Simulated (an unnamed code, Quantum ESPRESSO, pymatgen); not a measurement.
# YSF: a ladder of relaxations against experiment

A determination of YSF (Acta Crystallographica B (24,1968-38,1982) 29 1567 1973; from the Crystallography Open Database) has the symmetry P6_3/mmc by its coordinates and, in the standard setting, a = 4.0620 Å, c = 16.6930 Å; the temperature isn't stated. Of 1 other database entry left by a screen for date, conditions and known doubts (one for each paper, copies merged, outliers from papers on other subjects dropped), 1 agrees within 0.3 % on the edges; its volume differs by -0.7 %. The runs start from another database entry of the same phase, one of these (a = 4.0513 Å, c = 16.6700 Å). The calculations give a static lattice, without the thermal and zero-point expansion that the measured cell holds, so a cell somewhat smaller than measured can be the better one. How near does each level of theory come, and at what cost?

Program: the unnamed code. Level of theory: plane-wave DFT, scalar-relativistic, without spin-orbit coupling; levels PBEsol, LDA and PBEsol-D3(BJ), program as each step says. Results are calculated unless marked as measured.

Most raw output is cut from this account.

### Step 1. The structure

Symmetry: P6_3/mmc, No. 194, hexagonal system. The conventional cell has a = 4.051 Å, b = 4.051 Å, c = 16.670 Å, α = 90.00°, β = 90.00°, γ = 120.00°. Y has 6 F at 2.34 Å and 2 S at 2.75 Å nearest. Nearest to Y lie 6 S at 2.74 Å. S has 4 Y at 2.74 to 2.75 Å nearest. Nearest to F lie 3 F at 2.34 Å and 3 Y at 2.34 Å. Nearest to F lie 3 Y at 2.34 Å and 3 F at 2.34 Å. Farther neighbours and most contacts between anions are not listed.

As a file:

```cif
data_structure
_symmetry_space_group_name_H-M 'P 1'
_symmetry_Int_Tables_number 1
_cell_length_a 4.0513
_cell_length_b 4.0513
_cell_length_c 16.6700
_cell_angle_alpha 90.000
_cell_angle_beta 90.000
_cell_angle_gamma 120.000
_cell_volume 236.95
loop_
_atom_site_label
_atom_site_type_symbol
_atom_site_fract_x
_atom_site_fract_y
_atom_site_fract_z
_atom_site_occupancy
Y1 Y 0.33333 0.66667 0.25000 1
Y2 Y 0.66667 0.33333 0.75000 1
Y3 Y 0.00000 0.00000 0.00000 1
Y4 Y 0.00000 0.00000 0.50000 1
S5 S 0.33333 0.66667 0.08523 1
S6 S 0.66667 0.33333 0.58523 1
S7 S 0.33333 0.66667 0.41477 1
S8 S 0.66667 0.33333 0.91477 1
F9 F 0.33333 0.66667 0.75000 1
F10 F 0.66667 0.33333 0.25000 1
F11 F 0.00000 0.00000 0.25000 1
F12 F 0.00000 0.00000 0.75000 1
```

### Step 2. PBEsol, the base run

The work starts with PBEsol at the base settings of this series. The cutoff is 420 eV.

File input.yaml:

```yaml
crystal:
  lattice:
    - [4.0513, 0.0, 0.0]
    - [-2.02565, 3.5085287184, 0.0]
    - [0.0, 0.0, 16.67]
  atoms:
    - { symbol: "Y", position: [0.3333333333, 0.6666666667, 0.25] }
    - { symbol: "Y", position: [0.6666666667, 0.3333333333, 0.75] }
    - { symbol: "Y", position: [0.0, 0.0, 0.0] }
    - { symbol: "Y", position: [0.0, 0.0, 0.5] }
    - { symbol: S, position: [0.3333333333, 0.6666666667, 0.08523] }
    - { symbol: S, position: [0.6666666667, 0.3333333333, 0.58523] }
    - { symbol: S, position: [0.3333333333, 0.6666666667, 0.41477] }
    - { symbol: S, position: [0.6666666667, 0.3333333333, 0.91477] }
    - { symbol: F, position: [0.3333333333, 0.6666666667, 0.75] }
    - { symbol: F, position: [0.6666666667, 0.3333333333, 0.25] }
    - { symbol: F, position: [0.0, 0.0, 0.25] }
    - { symbol: F, position: [0.0, 0.0, 0.75] }
kpoints:
  mp_grid: { grid: [8, 8, 2] }
scf:
  occupations: { method: fermi_dirac, width: 0.05 }
hamiltonian:
  xc: pbesol
  pseudopotentials: { kind: paw, paw: { folder: soft_1 }, xc_functional: pbe }
relax:
  f_tol: 0.01
  max_steps: 60
  cell: { stress_tol: 0.02 }
output:
  forces: true
  stress: true
  write_density: true
  write_potential: true
  elf: true
  volumetric_format: npy
```

Command:

```console
$ dft run input.yaml --threads 4 --pin off --max-ram 8192MiB --backend cpu --events-out ev --progress --plain --runs-dir out
```

The job ended after 29 s (4 threads of Intel Xeon Platinum 8259CL at 2.50GHz (Skylake/Cascade Lake), shared host; peak memory 0.86 GiB; 1.8 min of CPU time).

The PAW files were generated with PBE; the program regenerates their frozen core and local potential for this functional.

Relaxation path:

| step | energy less that of the first step (eV) | largest force component (eV/Å) | pressure (GPa) | volume (Å³) |
| --- | --- | --- | --- | --- |
| 1 | 0.0000 | 0.0085 | -2.03 | 236.95 |
| 2 | -0.0280 | 0.0609 | 1.43 | 228.07 |
| 3 | -0.0431 | 0.0191 | -0.07 | 231.90 |
| 4 | -0.0433 | 0.0059 | 0.00 | 231.76 |
| 5* | -0.0401 | 0.0059 | -0.03 | 231.76 |
| 6 | -0.0402 | 0.0001 | 0.00 | 231.67 |
| 7* | -0.0401 | 0.0001 | 0.00 | 231.67 |

Relaxation steps marked * repeat the geometry before them on a plane-wave basis chosen anew for their cell, so energy and pressure can jump there.

Forces are held to the 24 operations that the run works with; a distortion that breaks them can't arise in this run.

| conventional cell, symmetrised | before | after | change |
| --- | --- | --- | --- |
| a (Å) | 4.051 | 4.010 | -1.0 % |
| b (Å) | 4.051 | 4.010 | -1.0 % |
| c (Å) | 16.670 | 16.640 | -0.2 % |
| volume (Å³/atom) | 19.75 | 19.31 | -2.2 % |

The atoms that moved most (Å, as changes of fractional coordinates times the final cell):

| atom | dx | dy | dz | length |
| --- | --- | --- | --- | --- |
| S8 | 0.000 | 0.000 | -0.011 | 0.011 |
| S7 | 0.000 | 0.000 | -0.011 | 0.011 |
| S6 | 0.000 | 0.000 | 0.011 | 0.011 |
| S5 | 0.000 | 0.000 | 0.011 | 0.011 |

Final coordinates:

```
Y S F
1.0
     4.00959    0.00000    0.00000
    -2.00479    3.47241    0.00000
     0.00000    0.00000   16.63963
Y S F
4 4 4
Direct
  0.33333 0.66667 0.25000
  0.66667 0.33333 0.75000
  0.00000 0.00000 0.00000
  0.00000 0.00000 0.50000
  0.33333 0.66667 0.08587
  0.66667 0.33333 0.58587
  0.33333 0.66667 0.41413
  0.66667 0.33333 0.91413
  0.33333 0.66667 0.75000
  0.66667 0.33333 0.25000
  0.00000 0.00000 0.25000
  0.00000 0.00000 0.75000
```

Conventional cell: a = 4.0096 Å (-1.29 %), c = 16.6396 Å (-0.32 %); volume 19.306 Å³ an atom.

PBEsol: volume error -2.9 %.

ELF in the ac plane at fractional y = 0.333, with atoms of Y and S and F within 0.2 Å of it. It is the smooth field of the valence electrons, not physical close to the nuclei.

Values, 24 rows by 14 columns, each cell a mean:
```
0.12 0.07 0.08 0.07 0.10 0.23 0.54 0.71 0.77 0.77 0.77 0.75 0.59 0.35
0.48 0.18 0.05 0.09 0.40 0.70 0.85 0.81 0.43 0.23 0.35 0.70 0.86 0.79
0.55 0.22 0.06 0.11 0.46 0.72 0.84 0.82 0.56 0.40 0.50 0.74 0.84 0.78
0.19 0.06 0.02 0.03 0.14 0.33 0.54 0.63 0.68 0.70 0.69 0.66 0.57 0.43
0.02 0.03 0.03 0.03 0.02 0.03 0.12 0.31 0.48 0.54 0.50 0.39 0.17 0.05
0.04 0.05 0.05 0.05 0.05 0.07 0.55 0.83 0.78 0.62 0.73 0.84 0.66 0.20
0.04 0.04 0.05 0.05 0.04 0.05 0.44 0.76 0.81 0.75 0.79 0.81 0.55 0.15
0.03 0.02 0.02 0.02 0.03 0.05 0.12 0.22 0.35 0.40 0.37 0.28 0.14 0.07
0.31 0.10 0.03 0.05 0.24 0.49 0.71 0.79 0.82 0.82 0.82 0.81 0.74 0.60
0.59 0.24 0.06 0.13 0.50 0.75 0.85 0.79 0.37 0.18 0.29 0.66 0.85 0.81
0.37 0.12 0.04 0.07 0.29 0.60 0.82 0.83 0.62 0.44 0.55 0.78 0.83 0.72
0.08 0.08 0.11 0.09 0.08 0.13 0.36 0.55 0.67 0.69 0.68 0.61 0.41 0.21
0.15 0.18 0.20 0.19 0.15 0.12 0.09 0.09 0.12 0.14 0.13 0.10 0.09 0.11
0.59 0.65 0.68 0.67 0.61 0.51 0.28 0.13 0.04 0.03 0.04 0.08 0.24 0.43
0.66 0.74 0.77 0.76 0.68 0.54 0.27 0.10 0.03 0.02 0.02 0.06 0.22 0.44
0.25 0.33 0.37 0.35 0.28 0.17 0.06 0.03 0.02 0.03 0.02 0.02 0.05 0.12
0.02 0.03 0.04 0.03 0.03 0.03 0.12 0.32 0.50 0.56 0.52 0.41 0.17 0.05
0.05 0.07 0.08 0.07 0.05 0.06 0.42 0.74 0.75 0.65 0.72 0.78 0.53 0.14
0.04 0.05 0.07 0.06 0.04 0.05 0.35 0.68 0.77 0.73 0.76 0.75 0.46 0.11
0.03 0.04 0.05 0.05 0.04 0.03 0.06 0.17 0.30 0.36 0.32 0.23 0.08 0.03
0.40 0.50 0.55 0.53 0.43 0.29 0.11 0.04 0.01 0.01 0.01 0.02 0.09 0.21
0.69 0.77 0.80 0.79 0.72 0.59 0.31 0.12 0.03 0.02 0.03 0.07 0.25 0.49
0.46 0.51 0.54 0.53 0.48 0.39 0.22 0.11 0.05 0.04 0.04 0.07 0.19 0.33
0.09 0.13 0.16 0.14 0.10 0.08 0.09 0.15 0.24 0.27 0.25 0.19 0.10 0.08
```
Columns run along a (4.0 Å), rows up along c (16.6 Å). Atoms in or near the plane, at fractional coordinates: Y at (0.67, 0.75), S at (0.67, 0.59), S at (0.67, 0.91), F at (0.67, 0.25).

Valence density in the ac plane at fractional y = 0.333, with atoms of Y and S and F within 0.2 Å of it. It is the smooth field of the valence electrons, not physical close to the nuclei.

Values in units of 1e0 e/Å³, 24 rows by 14 columns, each cell a mean:
```
0.1 0.1 0.2 0.1 0.1 0.2 0.3 0.4 0.5 0.6 0.6 0.5 0.3 0.2
0.2 0.1 0.1 0.1 0.1 0.3 0.6 1.0 0.9 0.6 0.8 1.1 0.7 0.4
0.1 0.1 0.0 0.0 0.1 0.2 0.5 0.9 1.0 0.8 0.9 1.0 0.6 0.3
0.1 0.0 0.0 0.0 0.0 0.1 0.2 0.3 0.5 0.5 0.5 0.4 0.2 0.1
0.1 0.1 0.1 0.1 0.1 0.1 0.2 0.4 0.8 1.0 0.9 0.6 0.2 0.1
0.1 0.2 0.2 0.2 0.1 0.2 0.8 2.0 3.1 3.0 3.2 2.6 1.0 0.3
0.1 0.1 0.1 0.1 0.1 0.2 0.6 1.5 2.6 2.9 2.7 2.0 0.7 0.2
0.0 0.0 0.0 0.0 0.0 0.1 0.1 0.2 0.4 0.5 0.5 0.3 0.1 0.1
0.1 0.0 0.0 0.0 0.1 0.1 0.3 0.4 0.7 0.8 0.7 0.5 0.3 0.2
0.1 0.1 0.0 0.1 0.1 0.3 0.6 1.0 0.9 0.6 0.8 1.0 0.7 0.4
0.2 0.1 0.1 0.1 0.1 0.3 0.5 0.9 1.0 0.9 0.9 1.0 0.6 0.3
0.1 0.2 0.2 0.2 0.1 0.1 0.2 0.3 0.3 0.4 0.3 0.3 0.2 0.2
0.2 0.2 0.3 0.3 0.2 0.1 0.1 0.1 0.1 0.1 0.1 0.1 0.1 0.1
0.2 0.3 0.4 0.3 0.2 0.2 0.1 0.1 0.0 0.0 0.0 0.0 0.1 0.1
0.2 0.2 0.3 0.2 0.2 0.1 0.1 0.0 0.0 0.0 0.0 0.0 0.1 0.1
0.1 0.1 0.1 0.1 0.1 0.1 0.0 0.0 0.0 0.0 0.0 0.0 0.0 0.0
0.1 0.1 0.1 0.1 0.1 0.1 0.1 0.2 0.4 0.6 0.5 0.3 0.1 0.1
0.2 0.2 0.3 0.2 0.2 0.2 0.4 1.3 5.4 9.0 6.6 2.5 0.5 0.2
0.1 0.2 0.2 0.2 0.1 0.1 0.3 0.9 3.3 5.4 4.0 1.6 0.4 0.2
0.0 0.1 0.1 0.1 0.1 0.0 0.1 0.1 0.2 0.2 0.2 0.1 0.1 0.0
0.1 0.1 0.1 0.1 0.1 0.1 0.0 0.0 0.0 0.0 0.0 0.0 0.0 0.1
0.2 0.3 0.3 0.3 0.2 0.1 0.1 0.0 0.0 0.0 0.0 0.0 0.1 0.1
0.2 0.3 0.3 0.3 0.2 0.1 0.1 0.1 0.0 0.0 0.0 0.0 0.1 0.1
0.2 0.2 0.3 0.2 0.2 0.1 0.1 0.1 0.1 0.1 0.1 0.1 0.1 0.1
```
Columns run along a (4.0 Å), rows up along c (16.6 Å). Atoms in or near the plane, at fractional coordinates: Y at (0.67, 0.75), S at (0.67, 0.59), S at (0.67, 0.91), F at (0.67, 0.25).

### Step 3. PBEsol, fixed cell

Holding the starting cell shows how hard the functional pushes on it.

input.yaml, as its differences from that of step 2:

```diff
@@ -28,3 +28,2 @@
   max_steps: 60
-  cell: { stress_tol: 0.02 }
 output:
@@ -32,5 +31 @@
   stress: true
-  write_density: true
-  write_potential: true
-  elf: true
-  volumetric_format: npy
```

Run time: 7 s. Hardware: 4 threads; peak memory 0.84 GiB; 26 s of CPU time.

Fixed cell: the pressure is -2.0 GPa, so this level wants a smaller cell.

### Step 4. LDA

LDA binds too strongly as a rule, so it should give a small cell.

input.yaml, as its differences from that of step 3:

```diff
@@ -23,3 +23,3 @@
 hamiltonian:
-  xc: pbesol
+  xc: lda
   pseudopotentials: { kind: paw, paw: { folder: soft_1 }, xc_functional: pbe }
@@ -28,2 +28,3 @@
   max_steps: 60
+  cell: { stress_tol: 0.02 }
 output:
```

It took 30 s on 4 threads; peak memory 0.8 GiB.

Conventional cell: a = 3.9650 Å (-2.39 %), c = 16.5141 Å (-1.07 %); volume 18.737 Å³ an atom.

LDA: volume error -5.7 %, against -2.9 % for PBEsol; the edges move by 1.11 % at most.

### Step 5. PBEsol (QE, GBRV)

Another program, Quantum ESPRESSO, with other potentials tests how much of the PBEsol result belongs to the implementation.

File pw.in:

```
&control
  calculation = 'vc-relax'
  pseudo_dir = './'
  outdir = './tmp'
  disk_io = 'none'
  tstress = .true.
  tprnfor = .true.
  forc_conv_thr = 3.89e-04
  etot_conv_thr = 1.0e-4
  nstep = 60
/
&system
  ibrav = 0
  nat = 12
  ntyp = 3
  ecutwfc = 40
  ecutrho = 240
  occupations = 'smearing'
  smearing = 'fd'
  degauss = 0.00367
/
&electrons
  conv_thr = 6.0e-08
  mixing_beta = 0.4
  electron_maxstep = 120
/
&ions
/
&cell
  press_conv_thr = 0.15
/
ATOMIC_SPECIES
  Y 88.906 y_pbesol_v1.4.uspp.F.UPF
  S 32.060 s_pbesol_v1.4.uspp.F.UPF
  F 18.998 f_pbesol_v1.4.uspp.F.UPF
CELL_PARAMETERS angstrom
  4.05130000 0.00000000 0.00000000
  -2.02565000 3.50852872 0.00000000
  0.00000000 0.00000000 16.67000000
ATOMIC_POSITIONS crystal
  Y 0.33333333 0.66666667 0.25000000
  Y 0.66666667 0.33333333 0.75000000
  Y 0.00000000 0.00000000 0.00000000
  Y 0.00000000 0.00000000 0.50000000
  S 0.33333333 0.66666667 0.08523000
  S 0.66666667 0.33333333 0.58523000
  S 0.33333333 0.66666667 0.41477000
  S 0.66666667 0.33333333 0.91477000
  F 0.33333333 0.66666667 0.75000000
  F 0.66666667 0.33333333 0.25000000
  F 0.00000000 0.00000000 0.25000000
  F 0.00000000 0.00000000 0.75000000
K_POINTS automatic
  8 8 2 0 0 0
```

Command:

```console
$ OMP_NUM_THREADS=1 mpirun -n 4 pw.x -nk 4 -in pw.in > pw.x.log
```

Conventional cell: a = 4.0069 Å (-1.36 %), c = 16.6218 Å (-0.43 %); volume 19.260 Å³ an atom.

PBEsol (QE, GBRV): volume error -3.1 %, against -2.9 % for PBEsol; the edges move by 0.11 % at most.

### Step 6. PBEsol-D3(BJ)

A dispersion term is added to PBEsol, to see how much it pulls the cell in.

input.yaml, as its differences from that of step 4:

```diff
@@ -23,4 +23,5 @@
 hamiltonian:
-  xc: lda
+  xc: pbesol
   pseudopotentials: { kind: paw, paw: { folder: soft_1 }, xc_functional: pbe }
+  dispersion: d3bj
 relax:
```

Command:

```console
$ dft run input.yaml --threads 4 --pin off --max-ram 8192MiB --backend cpu --events-out ev --progress --plain --runs-dir out
```

It took 38 s on 4 threads; peak memory 0.85 GiB.

Conventional cell: a = 3.9848 Å (-1.90 %), c = 16.4967 Å (-1.18 %); volume 18.904 Å³ an atom.

PBEsol-D3(BJ): volume error -4.9 %, against -2.9 % for PBEsol; the edges move by 0.86 % at most.

### Step 7. Side by side

| run | Δa (%) | Δc (%) | c/a | ΔV (%) | largest atom shift from the start (Å) | wall time |
| --- | --- | --- | --- | --- | --- | --- |
| PBEsol | -1.29 | -0.32 | 4.1500 | -2.9 | 0.011 | 29 s |
| LDA | -2.39 | -1.07 | 4.1650 | -5.7 | 0.017 | 30 s |
| PBEsol (QE, GBRV) | -1.36 | -0.43 | 4.1482 | -3.1 | 0.011 | – |
| PBEsol-D3(BJ) | -1.90 | -1.18 | 4.1399 | -4.9 | 0.013 | 38 s |

The measured c/a is 4.1096. Shifts are changes of fractional coordinates times the final cell. The unnamed code times are on 4 threads of Intel Xeon Platinum 8259CL at 2.50GHz (Skylake/Cascade Lake), shared host.

### Step 8. Results

```yaml
measured_volume: 19.878 Å³ an atom
range_over_the_levels_shown_base_settings: -5.7 to -2.9 %
a_pbesol: 4.0096 Å (measured 4.0620 Å)
c_pbesol: 16.6396 Å (measured 16.6930 Å)
```

What this shows: Among the levels shown here at base settings, second runs of a level in another program or with other potentials apart, nearest the measured volume is PBEsol (-2.9 %) and furthest LDA (-5.7 %). Thermal and zero-point motion add to the measured volume, from a few tenths of a percent in stiff or open networks to a few percent in soft salts, soft metals and crystals of the lightest elements, and a static lattice lacks it, so the fair target lies somewhat below the measured value, by an amount that wasn't calculated. The other entries differ from the reference by up to 0.7 % in volume. The order among levels that lie close together is therefore not settled, and convergence was looked at for the base level at most. PBEsol adds 2.9 points of volume to LDA, and both lie below the measurement. Dispersion changes the volume by -2.0 points in PBEsol-D3(BJ). PBEsol (QE, GBRV) lands -0.2 points from the PBEsol run in the unnamed code; its own cutoff and mesh weren't tested. No denser mesh or higher cutoff was run at the base level, so convergence in that isn't shown. Among the unnamed-code levels shown, wall times run from 29 s (PBEsol) to 38 s (PBEsol-D3(BJ)); they depend on the number of relaxation steps and on a shared host as well as on the functional. The series held 1 more run that this account leaves out. A further level at base settings is among them, so «nearest», «furthest» and the ranges hold for the levels shown alone. 1 further run with a known fault of the program or a mislabelled level is not counted.

[Logs are printed without paths, hosts, clocks, repeated set-up lines and the standing remarks that a program may print on its own settings, such as how far it seeks lower states.]

[Hosts, paths, dates, database ids (printed as entryN), source tags and the programs' standing remarks are cut or masked in the printed files.]

[Quantum ESPRESSO's closing line is left out.]

[This study's Quantum ESPRESSO runs used version 7.5.]
